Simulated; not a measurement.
## Preparing CdSe (F-43m) as a host crystal

Aim: the runs on the perfect crystal CdSe (F-43m) that a defect calculation needs first.

Main program and level: unnamed code; plane-wave PAW DFT, r2SCAN; relaxation of the host's cell and atoms; PAW set soft_1, in the first sound run; inputs show where later runs differ.

### 1. Starting point

The structure is cubic, space group F-43m (No. 216). The conventional cell has a = 6.080 Å, b = 6.080 Å, c = 6.080 Å, α = 90.00°, β = 90.00°, γ = 90.00°. Nearest to Cd lie 4 Se at 2.63 Å. Nearest to Se lie 4 Cd at 2.63 Å. Farther neighbours and most contacts between anions are not listed.

### 2. Host cell relaxation

Lattice and positions are set free, within the symmetry that the program keeps.

The input, cell/input.yaml:

```yaml
crystal:
  lattice:
    - [0.0, 3.04, 3.04]
    - [3.04, 0.0, 3.04]
    - [3.04, 3.04, 0.0]
  atoms:
    - { symbol: Cd, position: [0.0, 0.0, 0.0] }
    - { symbol: Se, position: [0.25, 0.25, 0.25] }
basis:
  ecutwfc: 500
  xc_grid: 2
hamiltonian:
  xc: r2scan
  pseudopotentials: { kind: paw, paw: { folder: soft_1 } }
kpoints:
  mp_grid: { grid: [8, 8, 8] }
scf:
  occupations: { method: fixed }
  max_iter: 100
relax:
  f_tol: 0.005
  max_steps: 60
  cell: {}
output:
  forces: true
  stress: true
checkpoint:
  write: "../cell.run"
  compress: false
  write_wavefunctions: false
  write_every: 100000
```

Command:

```
dft run input.yaml --threads 32 --pin off --max-ram 56524MiB --backend cuda --events-out ev --progress --plain --runs-dir out --max-vram 78GiB
```

Numbers of over 12 decimals in the logs are rounded to 6 here.

The log of the run:

```text
Engine: dft, aarch64-unknown-linux-gnu
[...]
Pseudopotential: Cd, paw, valence charge 20, recommended cutoff 500 eV (meta_gga), soft_1/Cd.paw
Pseudopotential: Se, paw, valence charge 16, recommended cutoff 500 eV (meta_gga), soft_1/Se.paw
Functional definition: r2SCAN
[...]
Crystal: 2 atoms, lattice volume = 56.189 Å³
Basis set: ecut = 500 eV, 1411 PW (Γ), exchange–correlation on 64×64×64 points (8 copies of the dense FFT grid, shifted against one another)
Bands: 22, of which v1, the nominal top of the filled ones, is band 18 counted from 1 (17 counted from 0)
[...]
Space group: F-43m (ITA 216), of the structure as read, at distance tolerance 3.8e-5 Å
k-points: 29 of 512 (time reversal used)
[...]
Functional: x = r2scan, c = r2scan; τ floored in thin density (d = 2e-4 eV/Å³)
[...]
SCF 4 converged in 6 iterations: F = -13747.910932 eV  dr2 = 1.33e-11
relax step   4: F+E_penalty+E_count = -13747.91093210 eV  Δ(F+E_penalty+E_count) = -5.082e-4 eV  max|allowed force component| = 3.845e-17 eV/Å  Δτ_max = 0.0000 Å  P = -0.018 GPa  Ω = 57.707 Å³  stress [...]
basis re-selected at this cell: Δ(F+E_penalty+E_count) = -5.082e-4 eV, ΔP = +0.002 GPa vs the last step (what re-selecting the basis moved, of the pressure what is left beyond the Pulay correction tha [...]
SCF converged after 6 iterations
Free energy (F): -13747.910932 eV
[...]
Fermi energy:    6.640239 eV
--- Per-component energies (eV) ---
[...]
--- Forces (eV/Å), atoms counted from 1 ---
[...]
--- Stress (GPa, compression-positive) ---
       -0.018388      -0.000000      -0.000000
       -0.000000      -0.018388       0.000000
        0.000000       0.000000      -0.018388
  P = ⅓ Tr σ = -0.0184 GPa (-0.184 kbar)
--- Band table (eV; the first three rows and the last of 29) ---
[...]
--- Relaxed structure (3 steps of the walk, 3 accepted, 1 SCFs on fresh bases) ---
[...]
```

It took 2.3 s on 1 × NVIDIA GB200 with 32 threads of Arm Neoverse V2, shared host; peak memory 1.1 GiB; 7.7 s of CPU time.

Relaxation path:

| step | energy less that of the first step (eV) | largest force component (eV/Å) | pressure (GPa) | volume (Å³) |
| --- | --- | --- | --- | --- |
| 1 | 0.0000 | 0.0000 | 1.44 | 56.19 |
| 2 | -0.0052 | 0.0000 | -0.43 | 58.18 |
| 3 | -0.0061 | 0.0000 | -0.02 | 57.71 |
| 4* | -0.0066 | 0.0000 | -0.02 | 57.71 |

Relaxation steps marked * repeat the geometry before them on a plane-wave basis chosen anew for their cell, so energy and pressure can jump there.

| conventional cell, symmetrised | before | after | change |
| --- | --- | --- | --- |
| a (Å) | 6.080 | 6.134 | +0.9 % |
| b (Å) | 6.080 | 6.134 | +0.9 % |
| c (Å) | 6.080 | 6.134 | +0.9 % |
| volume (Å³/atom) | 28.09 | 28.85 | +2.7 % |

The relaxed structure:

```xyz
2
Lattice="0.0000 3.0671 3.0671 3.0671 0.0000 3.0671 3.0671 3.0671 0.0000" Properties=species:S:1:pos:R:3 pbc="T T T"
Cd    0.0000    0.0000    0.0000
Se    1.5336    1.5336    1.5336
```

This step gave:

| Quantity | Value |
| --- | --- |
| pressure | -0.01839 GPa |

The relaxation ends with a pressure of -0.02 GPa.

### 3. Dielectric tensors of the host

The response to a uniform electric field gives the electronic dielectric tensor.

This step: plane-wave PAW DFPT, PBEsol; dielectric tensors, Born charges and zone-centre modes of the host; PAW set soft_1.

The input, eps/input.yaml:

```yaml
crystal:
  lattice:
    - [0.0, 3.0671368545, 3.0671368545]
    - [3.0671368545, 0.0, 3.0671368545]
    - [3.0671368545, 3.0671368545, 0.0]
  atoms:
    - { symbol: Cd, position: [0.0, 0.0, 0.0] }
    - { symbol: Se, position: [0.25, 0.25, 0.25] }
basis:
  ecutwfc: 420
hamiltonian:
  xc: pbesol
  pseudopotentials: { kind: paw, paw: { folder: soft_1 }, xc_functional: pbe }
kpoints:
  mp_grid: { grid: [7, 7, 7] }
scf:
  occupations: { method: fixed }
  max_iter: 100
phonons:
  method: dfpt
  dielectric: true
  rigid_motions: translations
```

The log of the run:

```text
[...]
Crystal: 2 atoms, lattice volume = 57.707 Å³
Basis set: ecut = 420 eV, 1139 PW (Γ), exchange–correlation on 60×60×60 points (8 copies of the dense FFT grid, shifted against one another)
Bands: 22, of which v1, the nominal top of the filled ones, is band 18 counted from 1 (17 counted from 0)
[...]
k-points: 64 of 343 (irreducible under 4 space group operations, time reversal used)
[...]
SCF iter   1: F=—  HF=-13610.030400 eV  |F-HF|=—  |Δ(HF+E_count)|=         —  Δρ=4.89e-2  dr2=1.44e0  ethr=3.10e-3  ⟨swp⟩=4.6  Hψ=5237  notcnv=0  defer=124
[...]
k-points: 110
[...]
SCF iter   3: F=—  HF=-13609.476179 eV  |F-HF|=—  |Δ(HF+E_count)|=   4.64e-7  Δρ=2.95e-5  dr2=2.27e-7  ethr=2.74e-9
SCF iter   4: F=-13609.476179 eV  HF=-13609.476179 eV  |F-HF|=3.71e-8  |Δ(HF+E_count)|=   1.85e-7  Δρ=8.40e-6  dr2=3.93e-8  ethr=6.32e-10
SCF 1 converged in 4 iterations: F = -13609.476179 eV  dr2 = 3.93e-8
[...]
WARN: field response: ε∞ stands inside a basis, on 10×10×10 points; the force constants stand on the 7×7×7 k-mesh, whose period is 9.19 times the interband length at k = (0.0000, 0.0000, 0.0000), dire [...]
SCF converged after 9 iterations
Free energy (F): -13609.477544 eV
[...]
Fermi energy:    6.804662 eV
[...]
--- Band table (eV; the first three rows and the last of 64) ---
[...]
--- Phonons (Γ-DFPT): 2 representative perturbations + reference, on 64 of 343 k-points (Σ response iterations 12) ---
  k mesh reduced under 4 symmetry operations, with k and −k counted as one. Each operation leaves every solved perturbation unchanged. A smaller set is not considered because the run solves the response to a homogeneous field
  ASR residual: 1.113e-4 → 0.000e0 eV/Å²; symmetrization residual: 1.349e-5 eV/Å²
  ASR residual per site (eV/Å²): 3.39e-5 1.11e-4
  Γ frequencies (cm⁻¹): 0.00 0.00 0.00 159.03 159.03 159.03
  ε∞ (high-frequency dielectric tensor):
        8.428279     0.000000     0.000000
        0.000000     8.428279     0.000000
        0.000000     0.000000     8.428279
  ε⁰ (static dielectric tensor: ions relaxed, cell fixed):
       12.202363    -0.000000    -0.000000
       -0.000000    12.202363    -0.000000
       -0.000000    -0.000000    12.202363
  ε⁰ − ε∞ (ionic part):
        3.774084    -0.000000    -0.000000
       -0.000000     3.774084    -0.000000
       -0.000000    -0.000000     3.774084
  softest optical mode at Γ: 159.03 cm⁻¹; the repairs (sum rule, projections) moved no ω² at Γ by more than (0.81 cm⁻¹)²
  Born effective charges Z* (e; rows j = field, columns β = displacement):
    site 0:
         2.27860   -0.00000   -0.00000
        -0.00000    2.27860   -0.00000
         0.00000   -0.00000    2.27860
    site 1:
        -2.27860    0.00000    0.00000
         0.00000   -2.27860    0.00000
        -0.00000    0.00000   -2.27860
  Z* charge neutrality: 2.173e-3 e pre-enforcement
  solved inside a basis spanned on kpoints, on 10×10×10 k-points transformed towards the longest dipole: ε∞ is read to err by 2.5e-2, Z* by 2.3e-2 e (field_mesh: kpoints solves on kpoints); Z* is corrected for what the basis lacks
  optical modes at Γ without the LO–TO term, one row a degenerate level:
      ω (cm⁻¹)  modes    IR ((D/Å)²/amu)
        159.03      3             7.7471
  optical modes at Γ + LO–TO along q̂ = [1.0000, 0.0000, 0.0000]:
      ω (cm⁻¹)  modes    IR ((D/Å)²/amu)
        159.03      2             5.1648
        191.35      1             2.5824
  optical modes at Γ + LO–TO along q̂ = [0.0000, 1.0000, 0.0000]:
      ω (cm⁻¹)  modes    IR ((D/Å)²/amu)
        159.03      2             5.1648
        191.35      1             2.5824
  optical modes at Γ + LO–TO along q̂ = [0.0000, 0.0000, 1.0000]:
      ω (cm⁻¹)  modes    IR ((D/Å)²/amu)
        159.03      2             5.1648
        191.35      1             2.5824
[...]
```

The job ended after 8.5 s (1 × NVIDIA GB200 with 32 threads; peak memory 1.8 GiB).

Electronic dielectric tensor:

```
8.43 0.00 0.00
0.00 8.43 0.00
0.00 0.00 8.43
```

Static dielectric tensor:

```
12.20  0.00  0.00
 0.00 12.20  0.00
 0.00  0.00 12.20
```

The electronic dielectric tensor is isotropic, 8.43. The static dielectric tensor is isotropic, 12.20.

### 4. Primitive cell on a dense mesh

A dense mesh gives the host's converged energy, against which the supercell's sampling is tested.

This step: plane-wave PAW DFT, r2SCAN; single point of the host's primitive cell on a dense mesh; PAW set soft_1.

The input, dense/input.yaml:

```yaml
crystal:
  lattice:
    - [0.0, 3.0671368545, 3.0671368545]
    - [3.0671368545, 0.0, 3.0671368545]
    - [3.0671368545, 3.0671368545, 0.0]
  atoms:
    - { symbol: Cd, position: [0.0, 0.0, 0.0] }
    - { symbol: Se, position: [0.25, 0.25, 0.25] }
basis:
  ecutwfc: 500
  xc_grid: 2
hamiltonian:
  xc: r2scan
  pseudopotentials: { kind: paw, paw: { folder: soft_1 } }
kpoints:
  mp_grid: { grid: [8, 8, 8] }
scf:
  occupations: { method: fermi_dirac, width: 0.01 }
  max_iter: 80
```

The log of the run:

```text
[...]
Crystal: 2 atoms, lattice volume = 57.707 Å³
Basis set: ecut = 500 eV, 1459 PW (Γ), exchange–correlation on 64×64×64 points (8 copies of the dense FFT grid, shifted against one another)
Bands: 22, of which v1, the nominal top of the filled ones, is band 18 counted from 1 (17 counted from 0)
[...]
k-points: 29 of 512 (time reversal used)
[...]
SCF iter   2: F=—  HF=-13747.938048 eV  |F-HF|=—  |Δ(HF+E_count)|=   3.65e-1  Δρ=1.96e-2  dr2=1.52e-1  dr2_τ=1.80e-2  ethr=3.10e-3  ⟨swp⟩=3.0  Hψ=1334  notcnv=0
[...]
SCF iter   7: F=—  HF=-13747.910932 eV  |F-HF|=—  |Δ(HF+E_count)|=   8.67e-7  Δρ=1.80e-5  dr2=1.33e-7  dr2_τ=1.24e-8  ethr=8.99e-9  ⟨swp⟩=2.0  Hψ=1115  notcnv=0
SCF iter   8: F=-13747.910932 eV  HF=-13747.910932 eV  |F-HF|=5.31e-10  |Δ(HF+E_count)|=   3.91e-8  Δρ=1.12e-6  dr2=2.32e-10  dr2_τ=5.37e-11  ethr=2.78e-10  ⟨swp⟩=3.0  Hψ=1345  notcnv=0
SCF 1 converged in 8 iterations: F = -13747.910932 eV  dr2 = 2.32e-10
[...]
SCF converged after 8 iterations
Free energy (F): -13747.910932 eV
[...]
Fermi energy:    7.162020 eV
[...]
```

The job ended after 1.3 s (1 × NVIDIA GB200 with 32 threads; peak memory 1 GiB).

### 5. Self-consistent run

This step: plane-wave PAW DFT, r2SCAN; single point of the defect-free supercell, a test of its k-points; PAW set soft_1.

System of this step: CdSe (F-43m). The cell holds 54 atoms: 27 Cd and 27 Se. Its edges and angles: a = 13.013 Å, b = 13.013 Å, c = 13.013 Å, α = 60.0°, β = 60.0°, γ = 60.0°.

The input, pristine.sampling/input.yaml:

```yaml
crystal:
  lattice:
    - [0.0, 9.2014105635, 9.2014105635]
    - [9.2014105635, 0.0, 9.2014105635]
    - [9.2014105635, 9.2014105635, 0.0]
  atoms:
    - { symbol: Cd, position: [0.0, 0.0, 0.0] }
    - { symbol: Se, position: [0.0833333333, 0.0833333333, 0.0833333333] }
    - { symbol: Cd, position: [0.0, 0.0, 0.3333333333] }
    - { symbol: Se, position: [0.0833333333, 0.0833333333, 0.4166666667] }
    - { symbol: Cd, position: [0.0, 0.0, 0.6666666667] }
    - { symbol: Se, position: [0.0833333333, 0.0833333333, 0.75] }
    - { symbol: Cd, position: [0.0, 0.3333333333, 0.0] }
    - { symbol: Se, position: [0.0833333333, 0.4166666667, 0.0833333333] }
    - { symbol: Cd, position: [0.0, 0.3333333333, 0.3333333333] }
    - { symbol: Se, position: [0.0833333333, 0.4166666667, 0.4166666667] }
    - { symbol: Cd, position: [0.0, 0.3333333333, 0.6666666667] }
    - { symbol: Se, position: [0.0833333333, 0.4166666667, 0.75] }
    - { symbol: Cd, position: [0.0, 0.6666666667, 0.0] }
    - { symbol: Se, position: [0.0833333333, 0.75, 0.0833333333] }
    - { symbol: Cd, position: [0.0, 0.6666666667, 0.3333333333] }
    - { symbol: Se, position: [0.0833333333, 0.75, 0.4166666667] }
    - { symbol: Cd, position: [0.0, 0.6666666667, 0.6666666667] }
    - { symbol: Se, position: [0.0833333333, 0.75, 0.75] }
    - { symbol: Cd, position: [0.3333333333, 0.0, 0.0] }
    - { symbol: Se, position: [0.4166666667, 0.0833333333, 0.0833333333] }
    - { symbol: Cd, position: [0.3333333333, 0.0, 0.3333333333] }
    - { symbol: Se, position: [0.4166666667, 0.0833333333, 0.4166666667] }
    - { symbol: Cd, position: [0.3333333333, 0.0, 0.6666666667] }
    - { symbol: Se, position: [0.4166666667, 0.0833333333, 0.75] }
    - { symbol: Cd, position: [0.3333333333, 0.3333333333, 0.0] }
    - { symbol: Se, position: [0.4166666667, 0.4166666667, 0.0833333333] }
    - { symbol: Cd, position: [0.3333333333, 0.3333333333, 0.3333333333] }
    - { symbol: Se, position: [0.4166666667, 0.4166666667, 0.4166666667] }
    - { symbol: Cd, position: [0.3333333333, 0.3333333333, 0.6666666667] }
    - { symbol: Se, position: [0.4166666667, 0.4166666667, 0.75] }
    - { symbol: Cd, position: [0.3333333333, 0.6666666667, 0.0] }
    - { symbol: Se, position: [0.4166666667, 0.75, 0.0833333333] }
    - { symbol: Cd, position: [0.3333333333, 0.6666666667, 0.3333333333] }
    - { symbol: Se, position: [0.4166666667, 0.75, 0.4166666667] }
    - { symbol: Cd, position: [0.3333333333, 0.6666666667, 0.6666666667] }
    - { symbol: Se, position: [0.4166666667, 0.75, 0.75] }
    - { symbol: Cd, position: [0.6666666667, 0.0, 0.0] }
    - { symbol: Se, position: [0.75, 0.0833333333, 0.0833333333] }
    - { symbol: Cd, position: [0.6666666667, 0.0, 0.3333333333] }
    - { symbol: Se, position: [0.75, 0.0833333333, 0.4166666667] }
    - { symbol: Cd, position: [0.6666666667, 0.0, 0.6666666667] }
    - { symbol: Se, position: [0.75, 0.0833333333, 0.75] }
    - { symbol: Cd, position: [0.6666666667, 0.3333333333, 0.0] }
    - { symbol: Se, position: [0.75, 0.4166666667, 0.0833333333] }
    - { symbol: Cd, position: [0.6666666667, 0.3333333333, 0.3333333333] }
    - { symbol: Se, position: [0.75, 0.4166666667, 0.4166666667] }
    - { symbol: Cd, position: [0.6666666667, 0.3333333333, 0.6666666667] }
    - { symbol: Se, position: [0.75, 0.4166666667, 0.75] }
    - { symbol: Cd, position: [0.6666666667, 0.6666666667, 0.0] }
    - { symbol: Se, position: [0.75, 0.75, 0.0833333333] }
    - { symbol: Cd, position: [0.6666666667, 0.6666666667, 0.3333333333] }
    - { symbol: Se, position: [0.75, 0.75, 0.4166666667] }
    - { symbol: Cd, position: [0.6666666667, 0.6666666667, 0.6666666667] }
    - { symbol: Se, position: [0.75, 0.75, 0.75] }
basis:
  ecutwfc: 500
  xc_grid: 2
hamiltonian:
  xc: r2scan
  pseudopotentials: { kind: paw, paw: { folder: soft_1 } }
kpoints:
  mp_grid: { grid: [1, 1, 1], shift: [0.25, 0.25, 0.25] }
scf:
  occupations: { method: fermi_dirac, width: 0.01 }
  max_iter: 80
```

The log of the run:

```text
[...]
Crystal: 54 atoms, lattice volume = 1558.092 Å³
Basis set: ecut = 500 eV, 39597 PW (Γ), exchange–correlation on 192×192×192 points (8 copies of the dense FFT grid, shifted against one another)
Bands: 540, of which v1, the nominal top of the filled ones, is band 486 counted from 1 (485 counted from 0)
[...]
k-points: 1
[...]
SCF iter   2: F=—  HF=-371191.943810 eV  |F-HF|=—  |Δ(HF+E_count)|=    9.59e0  Δρ=2.08e-2  dr2=4.74e0  dr2_τ=3.87e-1  ethr=3.10e-3  ⟨swp⟩=3.0  Hψ=880  notcnv=0  defer=45
[...]
SCF iter   8: F=—  HF=-371191.402167 eV  |F-HF|=—  |Δ(HF+E_count)|=   2.67e-5  Δρ=7.86e-6  dr2=9.74e-7  dr2_τ=4.86e-8  ethr=1.03e-10  ⟨swp⟩=2.0  Hψ=1444  notcnv=0
SCF iter   9: F=-371191.402168 eV  HF=-371191.402168 eV  |F-HF|=2.04e-9  |Δ(HF+E_count)|=   1.01e-6  Δρ=1.69e-6  dr2=4.95e-8  dr2_τ=7.76e-10  ethr=1.00e-10  ⟨swp⟩=3.0  Hψ=1086  notcnv=0
SCF 1 converged in 9 iterations: F = -371191.402168 eV  dr2 = 4.95e-8
[...]
SCF converged after 9 iterations
Free energy (F): -371191.402168 eV
[...]
Fermi energy:    7.431039 eV
[...]
```

It took 2.2 s on 1 × NVIDIA GB200 with 32 threads; peak memory 1.5 GiB; 4.8 s of CPU time.

This step gave:

```yaml
energy_over_dense_mesh: 0.04061 eV/atom
```

### 6. Outcome

```yaml
primitive_cell_vectors_lengths: 4.338, 4.338, 4.338 Å
electronic_dielectric_constant: 8.43
static_dielectric_constant: 12.20
gap_on_the_k_mesh_of_the_response_run_pbesol: 0.43 eV
energy_an_atom_at_one_point_at_less_that_on_the_dense_mesh: 0.041 eV
```

What this shows: Step 2: The cell grew by 2.7 % in volume. The k-mesh can miss the band edges, so this gap is an upper bound at this level. All at zero temperature.

[Logs are printed without paths, hosts, clocks, repeated set-up lines and the standing remarks that a program may print on its own settings, such as how far it seeks lower states.]

[Hosts, paths, dates, database ids (printed as entryN), source tags and the programs' standing remarks are cut or masked in the printed files.]

[Runs of the host that timed out are not shown.]

[For some hosts the program warned that the k-mesh of the response run may be too coarse for force constants and the static dielectric constant; such warnings are not always shown.]
